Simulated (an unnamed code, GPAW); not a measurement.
# TlSe (model structure): what the settings do to the optical spectrum, part 2 of 2

Settings are changed, step by step, from a base run on TlSe (model structure). The structure is a model built here, which may or may not match a known phase. The cell is first relaxed with the unnamed code.

GPAW 26.7.0; DFT, RPBE, plane-wave PAW (GPAW data sets), scalar-relativistic, RPA, optical limit.

So far. Step 3 (Ground state): There is a gap, 0.34 eV on this mesh (points off the mesh can give less), so no carriers' term is needed. Step 7 (Tetrahedron sum): The static polarisability goes from 5.86 to 3.56 Å and the strongest peak goes from 5.89 to 6.47 eV.

## 9. Scissors of 1 eV

The gap is opened by hand; the transitions move up and the static response falls.

This step: DFT, RPBE, plane-wave PAW (GPAW data sets), scalar-relativistic, RPA, optical limit (GPAW 26.7.0).

The input, df.py:

```python
from gpaw.response.df import DielectricFunction

df = DielectricFunction('full.gpw', frequencies={'type': 'nonlinear', 'domega0': 0.03, 'omega2': 8},
                        ecut=50,
                        eta=0.2,
                        nbands=72,
                        truncation='2D',
                        eshift=1,
                        txt='df.txt')
for direction in ['x']:
    df.get_polarizability(xc='RPA', direction=direction, filename=f'df_{direction}.csv')
```

Launch:

```bash
OMP_NUM_THREADS=1 python df.py
```

Numbers of over 12 decimals in the logs are rounded to 6 here.

Output:

```text
Using integrator: PointIntegrator
NonLinearFrequencyDescriptor(from 0.000 to 31.899 eV, 402 points)
Nonperiodic BCs:  [False False  True]
Using integrator: PointIntegrator
NonLinearFrequencyDescriptor(from 0.000 to 31.899 eV, 402 points)
Nonperiodic BCs:  [False False  True]

Calculating chi0 body with:
    Ground state adapter containing:
    Number of spins: 1
    Number of kpoints: 324
    Number of irreducible kpoints: 37
    Number of completely occupied states: 19
    Number of partially occupied states: 19

    Linear response parametrization:
    q_c: [0.0, 0.0, 0.0]
[...]
Calculating chi0 optical extensions with:
    Ground state adapter containing:
    Number of spins: 1
    Number of kpoints: 324
    Number of irreducible kpoints: 37
    Number of completely occupied states: 19
    Number of partially occupied states: 19

    Linear response parametrization:
    Number of frequency points: 402
    Planewave cutoff: 50.0
    Number of bands: 72
    Number of planewaves: 295
    Broadening (eta): 0.2
Integrating chi0 head and wings.

Symmetries of q_c:
    Direct symmetries (Uq -> q): 12
    Indirect symmetries (TUq -> q): 12
In total 24 allowed symmetries.

37 groups of equivalent kpoints. 88.580247% reduction.

Integral kind: spectral function wings
```

Read-outs, printed or worked out from the files:

```
static polarisability along x : 4.369 Å
strongest absorbance peak     : 3.720 eV
peak absorbance               : 15.21 %
```

The absorbance of the free sheet has structure finer than the step of the table below, so its rows give means over 0.5 eV, whole bins alone (the curve runs from 0 to 17.3 eV). Peaks (eV: height): base run 2.74: 11.4, 4.02: 12.0, 5.87: 12.8, 15.73: 5.27; scissors of 1 eV 3.72: 15.2, 5.03: 14.6, 6.87: 14.8, 16.75: 5.66.

The runs together. Table of absorbance of the free sheet by photon energy; means over each step:

```tsv
photon energy (eV)	base run (%)	scissors of 1 eV (%)
0.5	0.145	0.0249
1.0	1.28	0.120
1.5	2.49	0.499
2.0	4.36	2.57
2.5	9.89	4.19
3.0	9.16	6.49
3.5	7.24	13.5
4.0	10.8	12.1
4.5	9.05	9.26
5.0	10.4	13.3
5.5	10.8	11.0
6.0	12.3	12.4
6.5	11.5	12.6
7.0	9.65	14.2
7.5	6.93	13.3
8.0	5.51	11.1
8.5	4.86	7.94
9.0	5.33	6.29
9.5	5.83	5.51
10.0	4.96	5.99
10.5	4.76	6.51
11.0	4.30	5.52
11.5	4.57	5.27
12.0	4.67	4.75
12.5	3.67	5.04
13.0	3.01	5.15
13.5	3.09	4.04
14.0	3.57	3.31
14.5	3.80	3.38
15.0	4.20	3.89
15.5	4.86	4.14
16.0	4.40	4.55
16.5	3.69	5.24
17.0	3.89	4.75
```

The static polarisability goes from 5.86 to 4.37 Å and the strongest peak, at 5.89 eV before, now lies at 3.72 eV (another peak of like height takes the lead).

## 10. Broadening, 0.02 eV

The broadening is typed; it stands in for lifetimes and for the finite mesh, and it sets peak heights.

Changes to df.py since step 9:

```diff
@@ -4,6 +4,5 @@
                         ecut=50,
-                        eta=0.2,
+                        eta=0.02,
                         nbands=72,
                         truncation='2D',
-                        eshift=1,
                         txt='df.txt')
```

Launch:

```bash
OMP_NUM_THREADS=1 python df.py
```

Output:

```text
Using integrator: PointIntegrator
NonLinearFrequencyDescriptor(from 0.000 to 31.899 eV, 402 points)
Nonperiodic BCs:  [False False  True]
Using integrator: PointIntegrator
NonLinearFrequencyDescriptor(from 0.000 to 31.899 eV, 402 points)
Nonperiodic BCs:  [False False  True]

Calculating chi0 body with:
    Ground state adapter containing:
    Number of spins: 1
    Number of kpoints: 324
    Number of irreducible kpoints: 37
    Number of completely occupied states: 19
    Number of partially occupied states: 19

    Linear response parametrization:
    q_c: [0.0, 0.0, 0.0]
[...]
Calculating chi0 optical extensions with:
    Ground state adapter containing:
    Number of spins: 1
    Number of kpoints: 324
    Number of irreducible kpoints: 37
    Number of completely occupied states: 19
    Number of partially occupied states: 19

    Linear response parametrization:
    Number of frequency points: 402
    Planewave cutoff: 50.0
    Number of bands: 72
    Number of planewaves: 295
    Broadening (eta): 0.02
Integrating chi0 head and wings.

Symmetries of q_c:
    Direct symmetries (Uq -> q): 12
    Indirect symmetries (TUq -> q): 12
In total 24 allowed symmetries.

37 groups of equivalent kpoints. 88.580247% reduction.

Integral kind: spectral function wings
```

This step gave:

| Property | Result |
| --- | --- |
| static polarisability along x | 5.914 Å |

The sum runs over mesh points 0.09 Å⁻¹ apart with no interpolation, so peaks are partly noise of the mesh; over so small a direct gap single mesh points weigh heavily, so ε∞, n and their changes from run to run can be far off.

The absorbance of the free sheet has structure finer than the step of the table below, so its rows give means over 0.5 eV, whole bins alone (the curve runs from 0 to 17.3 eV). Peaks (eV: height): base run 2.74: 11.4, 4.02: 12.0, 5.87: 12.8, 15.73: 5.27; broadening, 0.02 eV 2.43: 16.0, 2.70: 17.2, 4.07: 23.5, 5.27: 15.9, 5.77: 18.2, 5.97: 16.4, 6.39: 15.1.

The runs together. The absorbance of the free sheet by photon energy; means over each step:

```tsv
photon energy (eV)	base run (%)	broadening, 0.02 eV (%)
0.5	0.145	0.0178
1.0	1.28	1.60
1.5	2.49	2.39
2.0	4.36	3.19
2.5	9.89	12.9
3.0	9.16	9.48
3.5	7.24	5.55
4.0	10.8	12.8
4.5	9.05	7.44
5.0	10.4	11.4
5.5	10.8	9.89
6.0	12.3	13.7
6.5	11.5	12.4
7.0	9.65	9.77
7.5	6.93	6.22
8.0	5.51	5.01
8.5	4.86	4.21
9.0	5.33	5.23
9.5	5.83	6.22
10.0	4.96	4.33
10.5	4.76	4.87
11.0	4.30	3.89
11.5	4.57	4.58
12.0	4.67	4.98
12.5	3.67	3.36
13.0	3.01	2.59
13.5	3.09	2.71
14.0	3.57	3.60
14.5	3.80	3.62
15.0	4.20	4.17
15.5	4.86	5.27
16.0	4.40	4.34
16.5	3.69	3.42
17.0	3.89	3.71
```

The static polarisability goes from 5.86 to 5.91 Å.

## 11. Runs side by side

Missteps, static runs and runs along another axis are left out of this table.

The series side by side:

```tsv
no.	run	static polarisability along x (Å)
1	dielectric function, RPA	5.861
2	tetrahedron sum	3.563
3	scissors of 1 eV	4.369
4	broadening, 0.02 eV (k not converged)	5.914
```

## 12. Outcome

```json
{
 "static polarisability along x": "5.86 Å",
 "strongest absorbance peak": "5.89 eV",
 "peak absorbance": "12.8 %"
}
```

The static polarisability, missteps apart, moves most in “tetrahedron sum” (-39 %) and “scissors of 1 eV” (-25 %). It changes by under 1 % in “broadening, 0.02 eV”. In the base run the highest peak of the absorbance is 12.8 % of normally incident light, at 5.89 eV (E ∥ x, up to 17 eV). Across the runs of step 11 the static polarisability along x runs from 3.56 Å (tetrahedron sum) to 5.91 Å (broadening, 0.02 eV (k not converged)). Excitons and phonon-assisted transitions are missing; RPBE gaps are as a rule too small, which pulls the onset down and the polarisability up, while the missing spin-orbit coupling works the other way with such heavy atoms. Spin-orbit coupling is left out although heavy atoms are present. The sum runs over mesh points, so small or evenly spaced maxima can still be ripples of the mesh. The curves end at 17 eV, about where the summed bands run out. GPAW gives the polarisability directly, with the Coulomb interaction cut off across the sheet. Besides steps told in other documents, this task had 1 step that the program refused or didn't finish; those not told in a step above aren't shown.

[Machine, clock and banner lines and Python warnings are left out of the logs.]

[Logs are printed without paths, hosts, clocks, repeated set-up lines and the standing remarks that a program may print on its own settings, such as how far it seeks lower states.]

[Hosts, paths, dates, database ids (printed as entryN), source tags and the programs' standing remarks are cut or masked in the printed files.]
